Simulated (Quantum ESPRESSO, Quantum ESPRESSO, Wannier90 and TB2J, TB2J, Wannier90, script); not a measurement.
# NiO: do exchange couplings predict the energies of magnetic orders?

How well do couplings taken about one state of NiO predict the energy of another order?

Calculated with Quantum ESPRESSO, Wannier90 and TB2J; PBE, plane waves, collinear spins.

Most raw output is cut from this account.

## Step 1: The starting structure

The structure is cubic, space group Fm-3m (No. 225). Conventional cell: a = 4.172 Å, b = 4.172 Å, c = 4.172 Å, α = 90.00°, β = 90.00°, γ = 90.00°. Nearest to Ni lie 6 O at 2.09 Å. Nearest to O lie 6 Ni at 2.09 Å. Farther neighbours and most contacts between anions are not listed.

The cell is taken from the Crystallography Open Database. 

## Step 2: The magnetic state

Isotropic couplings come from the two spin channels of a collinear state, so this run has no spin–orbit coupling. It also sets the energy scale for the windows.

Starting order: parallel moments.

scf.in reads:

```
&control
  calculation = 'scf', prefix = 'w', outdir = './tmp', pseudo_dir = './pseudo'
/
&system
  ibrav = 0, nat = 2, ntyp = 2
  ecutwfc = 83
  occupations = 'smearing', smearing = 'fd', degauss = 0.003675
  nbnd = 17
  nspin = 2
  starting_magnetization(1) = 0.167
/
&electrons
  conv_thr = 1e-09, mixing_beta = 0.1, mixing_mode = 'plain', electron_maxstep = 100
/
CELL_PARAMETERS angstrom
 0.00000000 2.08590164 2.08590164
 2.08590164 0.00000000 2.08590164
 2.08590164 2.08590164 0.00000000
ATOMIC_SPECIES
 Ni 1.0 Ni.upf
 O 1.0 O.upf
ATOMIC_POSITIONS crystal
 Ni 0.00000000 0.00000000 0.00000000
 O 0.50000000 0.50000000 0.50000000
K_POINTS automatic
 6 6 6 0 0 0
```

Run with:

```console
$ OMP_NUM_THREADS=1 mpirun -n 4 pw.x -nk 4 -in scf.in > scf.out
```

Elapsed: 7.9 s, on 4 MPI ranks of Arm Neoverse V2, shared host; 30 s of CPU time.

Read from the output:

| Quantity | Value |
| --- | --- |
| Fermi energy | 14.76 eV |
| magnetization | 1.78 μB |
| absolute magnetization | 1.79 μB |

Spin moment in the sphere by atom:

```
atom  spin moment in the sphere (μB)
 Ni1                            1.43
  O2                            0.30
```

The run ends ferromagnetic, in the typed pattern.

## Step 3: Non-self-consistent run

This interface needs every point of a uniform mesh, without symmetry, and many empty states for the outer window.

nscf.in reads:

```
&control
  calculation = 'nscf', prefix = 'w', outdir = './tmp', pseudo_dir = './pseudo', verbosity = 'low'
/
&system
  ibrav = 0, nat = 2, ntyp = 2
  ecutwfc = 83
  occupations = 'smearing', smearing = 'fd', degauss = 0.003675
  nbnd = 21
  nspin = 2
  starting_magnetization(1) = 0.167
  nosym = .true., noinv = .true.
/
&electrons
  conv_thr = 1e-09, mixing_beta = 0.1, mixing_mode = 'plain', electron_maxstep = 100, diago_full_acc = .true.
/
CELL_PARAMETERS angstrom
 0.00000000 2.08590164 2.08590164
 2.08590164 0.00000000 2.08590164
 2.08590164 2.08590164 0.00000000
ATOMIC_SPECIES
 Ni 1.0 Ni.upf
 O 1.0 O.upf
ATOMIC_POSITIONS crystal
 Ni 0.00000000 0.00000000 0.00000000
 O 0.50000000 0.50000000 0.50000000
K_POINTS crystal
216
 0.0000000000 0.0000000000 0.0000000000 0.00462963
 0.0000000000 0.0000000000 0.1666666667 0.00462963
 0.0000000000 0.0000000000 0.3333333333 0.00462963
 ... (the rest of the uniform mesh)
```

Run with:

```console
$ OMP_NUM_THREADS=1 mpirun -n 4 pw.x -nk 4 -in nscf.in > nscf.out
```

The job ended after 32 s (4 MPI ranks).

## Step 4: The interface to Wannier90, spin up

Overlaps and projections are written for Wannier90; the same call with spin_component = 'down' serves the other channel.

pw2wan.in reads:

```
&inputpp
  outdir = './tmp', prefix = 'w', seedname = 'w_up'
  write_mmn = .true., write_amn = .true., spin_component = 'up'
/
```

Run with:

```console
$ OMP_NUM_THREADS=1 mpirun -n 4 pw2wannier90.x -in pw2wan.in > pw2wannier90_up.out
```

It took 10 s on 4 MPI ranks; 41 s of CPU time.

## Step 5: Wannier90, spin up

Wannier90 first disentangles the subspace, then fixes the gauge.

w_up.win reads:

```
num_wann = 10
num_bands = 17
exclude_bands = 1-4
dis_win_max = 37.02
dis_froz_max = 17.76
dis_num_iter = 200
dis_conv_tol = 1e-7
dis_mix_ratio = 0.8
num_iter = 100
conv_tol = 1e-6
conv_window = 4
num_print_cycles = 50
guiding_centres = true
write_hr = true
write_xyz = true
begin projections
f=0.000000,0.000000,0.000000:s;d
f=0.500000,0.500000,0.500000:s;p
end projections
begin unit_cell_cart
ang
 0.00000000 2.08590164 2.08590164
 2.08590164 0.00000000 2.08590164
 2.08590164 2.08590164 0.00000000
end unit_cell_cart
begin atoms_frac
Ni 0.00000000 0.00000000 0.00000000
O 0.50000000 0.50000000 0.50000000
end atoms_frac
mp_grid = 6 6 6
begin kpoints
 0.0000000000 0.0000000000 0.0000000000
 0.0000000000 0.0000000000 0.1666666667
 0.0000000000 0.0000000000 0.3333333333
 ... (the rest of the uniform mesh)
end kpoints
```

Run with:

```console
$ OMP_NUM_THREADS=1 mpirun -n 4 wannier90.x w_up > wannier90_up.out
```

Numbers from this step:

```
gauge-invariant spread : 5.415 Å²
diagonal spread        : 0 Å²
off-diagonal spread    : 0.9515 Å²
total spread           : 6.367 Å²
```

Interpolated by postw90 (geninterp) along a path through the zone, the model misses the run's bands near the Fermi energy by 2 meV r.m.s. (6.2 meV at most).

## Step 6: Subspace and localisation, spin down

w_dn.win is the same file as w_up.win; the overlaps are those of the other spin channel.

Run with:

```console
$ OMP_NUM_THREADS=1 mpirun -n 4 wannier90.x w_dn > wannier90_dn.out
```

Read from the output:

```yaml
gauge_invariant_spread: 5.648 Å²
diagonal_spread: 0 Å²
off_diagonal_spread: 0.9890 Å²
total_spread: 6.637 Å²
```

Interpolated by postw90 (geninterp) along a path through the zone, the model misses the run's bands near the Fermi energy by 2.3 meV r.m.s. (8.2 meV at most).

## Step 7: Couplings by TB2J, mesh 9×9×9

TB2J builds Green's functions from the two spin models and rotates the on-site exchange splitting of each magnetic atom.

Run with:

```console
$ OMP_NUM_THREADS=1 wann2J.py --posfile POSCAR --efermi 14.7646 --kmesh 9 9 9 --elements Ni --prefix_up w_up --prefix_down w_dn --emin -21.6 --nz 60 --rcut 8 --np 1 --output_path TB2J_results > tb2j.out
```

The first shells (meV; mean, least and largest); the sums below use all pairs:

```
 pair  distance (Å)  pairs    mean   least  largest
Ni-Ni         2.950     12    1.25    1.24     1.25
Ni-Ni         4.172      6   -42.7   -42.7    -42.7
Ni-Ni         5.109     24  -0.246  -0.254   -0.239
Ni-Ni         5.900     12    2.39    2.39     2.39
Ni-Ni         6.596     24  -0.202  -0.203   -0.202
Ni-Ni         7.226      8  0.0459  0.0458   0.0462
```

A run on the coarser mesh 7×7×7 gave 1.20 meV for the first shell, close to this value; farther shells can move more.

## Step 8: Order with parallel moments +

Each order is converged on its own, with no rigid moments, to test what the couplings predict.

order.in reads:

```
&control
  calculation = 'scf', prefix = 'w', outdir = './tmp', pseudo_dir = './pseudo'
/
&system
  ibrav = 0, nat = 2, ntyp = 2
  ecutwfc = 83
  occupations = 'smearing', smearing = 'fd', degauss = 0.003675
  nspin = 2
  starting_magnetization(1) = 0.167
/
&electrons
  conv_thr = 1e-07, mixing_beta = 0.25, mixing_mode = 'local-TF', electron_maxstep = 100
/
CELL_PARAMETERS angstrom
 0.00000000 2.08590164 2.08590164
 2.08590164 0.00000000 2.08590164
 2.08590164 2.08590164 0.00000000
ATOMIC_SPECIES
 Ni 1.0 Ni.upf
 O 1.0 O.upf
ATOMIC_POSITIONS crystal
 Ni 0.00000000 0.00000000 0.00000000
 O 0.50000000 0.50000000 0.50000000
K_POINTS automatic
 12 12 12 0 0 0
```

Run with:

```console
$ OMP_NUM_THREADS=1 mpirun -n 4 pw.x -nk 4 -in order.in > order.out
```

The job ended after 17 s (4 MPI ranks).

The typed signs were kept, and the largest moment is 1.46 μB.

## Step 9: Order antiferro q=(0,0,1/2) +−

The next order is run with the same settings on a mesh of roughly like spacing.

order.in reads:

```
&control
  calculation = 'scf', prefix = 'w', outdir = './tmp', pseudo_dir = './pseudo'
/
&system
  ibrav = 0, nat = 4, ntyp = 3
  ecutwfc = 83
  occupations = 'smearing', smearing = 'fd', degauss = 0.003675
  nspin = 2
  starting_magnetization(1) = 0.167
  starting_magnetization(2) = -0.167
/
&electrons
  conv_thr = 1e-07, mixing_beta = 0.25, mixing_mode = 'local-TF', electron_maxstep = 100
/
CELL_PARAMETERS angstrom
 0.00000000 2.08590164 2.08590164
 2.08590164 0.00000000 2.08590164
 4.17180328 4.17180328 0.00000000
ATOMIC_SPECIES
 Ni1 1.0 Ni.upf
 Ni2 1.0 Ni.upf
 O 1.0 O.upf
ATOMIC_POSITIONS crystal
 Ni1 0.00000000 0.00000000 0.00000000
 Ni2 0.00000000 0.00000000 0.50000000
 O 0.50000000 0.50000000 0.25000000
 O 0.50000000 0.50000000 0.75000000
K_POINTS automatic
 12 12 6 0 0 0
```

Elapsed: 78 s, on 4 MPI ranks.

The typed signs were kept, and the largest moment is 1.38 μB.

## Step 10: Order antiferro q=(0,1/2,1/2) +−

This run holds the same structure in another cell (b 2.950 → 5.900 Å, c 5.900 → 5.109 Å, α 60.0 → 30.0°, β 60.0 → 54.7°).

order.in: that of step 9 with these lines changed.

```diff
@@ -16,4 +16,4 @@
  0.00000000 2.08590164 2.08590164
- 2.08590164 0.00000000 2.08590164
- 4.17180328 4.17180328 0.00000000
+ 4.17180328 0.00000000 4.17180328
+ 4.17180328 2.08590164 2.08590164
 ATOMIC_SPECIES
@@ -24,6 +24,6 @@
  Ni1 0.00000000 0.00000000 0.00000000
- Ni2 0.00000000 0.00000000 0.50000000
- O 0.50000000 0.50000000 0.25000000
- O 0.50000000 0.50000000 0.75000000
+ Ni2 0.00000000 0.50000000 0.00000000
+ O 0.50000000 0.00000000 0.50000000
+ O 0.50000000 0.50000000 0.50000000
 K_POINTS automatic
- 12 12 6 0 0 0
+ 12 12 12 0 0 0
```

The job ended after 4 min (4 MPI ranks; 16 min of CPU time).

The typed signs were kept, and the largest moment is 1.46 μB.

## Step 11: The test

With E = −Σ J e·e over ordered pairs, the couplings give each order's energy by summing J times the product of the signs. Wavevectors q are fractions of the reciprocal vectors of the primitive cell. Both columns are counted from the first order, in meV a magnetic atom.

```
                     order  largest moment (μB)  self-consistent  from the couplings
                   ferro +                 1.46              0.0                 0.0
  antiferro q=(0,0,1/2) +−                 1.38           -261.4              -508.6
antiferro q=(0,1/2,1/2) +−                 1.46             39.3                 4.7
```

## Step 12: Results

```json
{"energy of antiferro q=(0,0,1/2) +− above the first order": "-261.4 meV self-consistent, -508.6 meV from the couplings", "energy of antiferro q=(0,1/2,1/2) +− above the first order": "39.3 meV self-consistent, 4.7 meV from the couplings"}
```

For antiferro q=(0,0,1/2) +− the couplings predict -508.6 meV and the self-consistent runs give -261.4 meV, a ratio of 1.95. For antiferro q=(0,1/2,1/2) +− the couplings predict 4.7 meV and the self-consistent runs give 39.3 meV, a ratio of 0.12. Of the orders run, antiferro q=(0,0,1/2) +− lies lowest. The couplings reach to 7.8 Å, describe small rotations about one state, and rest on the on-site splitting alone; TB2J also has known faults with misplaced Wannier centres. Other orders than these were not tried.

[Logs and program files are shortened in this print: banners, set-up blocks, solver, clock and traceback lines can be left out without a mark of their own.]

[Logs are printed without paths, hosts, clocks, repeated set-up lines and the standing remarks that a program may print on its own settings, such as how far it seeks lower states.]

[Hosts, paths, dates, database ids (printed as entryN), source tags and the programs' standing remarks are cut or masked in the printed files.]

[Where a cell is said to come from a database of computed structures, the database is the Materials Project.]

[Lattice constants of own cells that a recipe calls measured were typed without a cited source.]

[This study's Quantum ESPRESSO runs used version 7.5.]
